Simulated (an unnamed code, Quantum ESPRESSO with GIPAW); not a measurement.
# From a field gradient to a quadrupolar line: 23Na in NaOH

A plane-wave PAW calculation (PBEsol, the unnamed code) gives this electric field gradient, in 10²¹ V/m² and Cartesian axes, at one Na site of NaOH (atom 1; NaO5; site symmetry m):

```
     -0.6281        0.0000       -0.1654
      0.0000       -0.8814        0.0000
     -0.1654        0.0000        1.5094
```

23Na has spin 3/2, Q = 0.104 barn and |γ|/2π = 11.2688 MHz/T. The cell is the P2_1/m form of a database entry, atoms relaxed, static and at 0 K. 

**Task.** Find C_Q, η_Q and ν_Q, and the shift and width of the central transition under fast MAS at 16.4 T and 20 T.

1. The tensor is symmetric and traceless. Its eigenvalues, ordered by size, are V_xx = -0.6408, V_yy = -0.8814 and V_zz = 1.5221.

2. η_Q = (V_xx − V_yy)/V_zz = 0.158.

3. C_Q = eQV_zz/h. One unit of 10²¹ V/m² with one barn gives 24.18 MHz, so C_Q = 24.18 × 0.104 × 1.5221 = 3.828 MHz. A spectrum shows its size, not its sign.

4. ν_Q = 3C_Q/[2I(2I−1)] = 1.914 MHz in size, and P_Q = |C_Q|√(1 + η²/3) = 3.844 MHz.

5. The resonances lie at ν0 = 184.81 and 225.38 MHz, so ν_Q/ν0 is 0.010 at most and second order holds. The centre of gravity moves by δ_Q = −(3/40)(P_Q/ν0)² F × 10⁶ ppm, with F = [I(I+1) − 3/4]/[I²(2I−1)²] = 0.3333: -10.8 ppm at 16.4 T and -7.27 ppm at 20 T.

6. Summing the second-order term over orientations gives a full width of 24.2 ppm (4.5 kHz) and 16.3 ppm (3.7 kHz). In ppm both fall as 1/B²: (16.4/20)² = 0.672. The spinning rate must pass the static width for this shape to show cleanly.

Cost of the run (unnamed code, SCF and fields at the nuclei, PBEsol, NaHO, 6 atoms, k-mesh 5×5×3, cutoff 420 eV): 1.3 s of wall time on 2 threads of Arm Neoverse V2, shared host.

[Banner, clock, file and message-heading lines were taken out of the pw.x and gipaw.x logs.]

[Logs are printed without paths, hosts, clocks, repeated set-up lines and the standing remarks that a program may print on its own settings, such as how far it seeks lower states.]

[Hosts, paths, dates, database ids (printed as entryN), source tags and the programs' standing remarks are cut or masked in the printed files.]

[This study's Quantum ESPRESSO runs used a patched development version (8.0dev).]
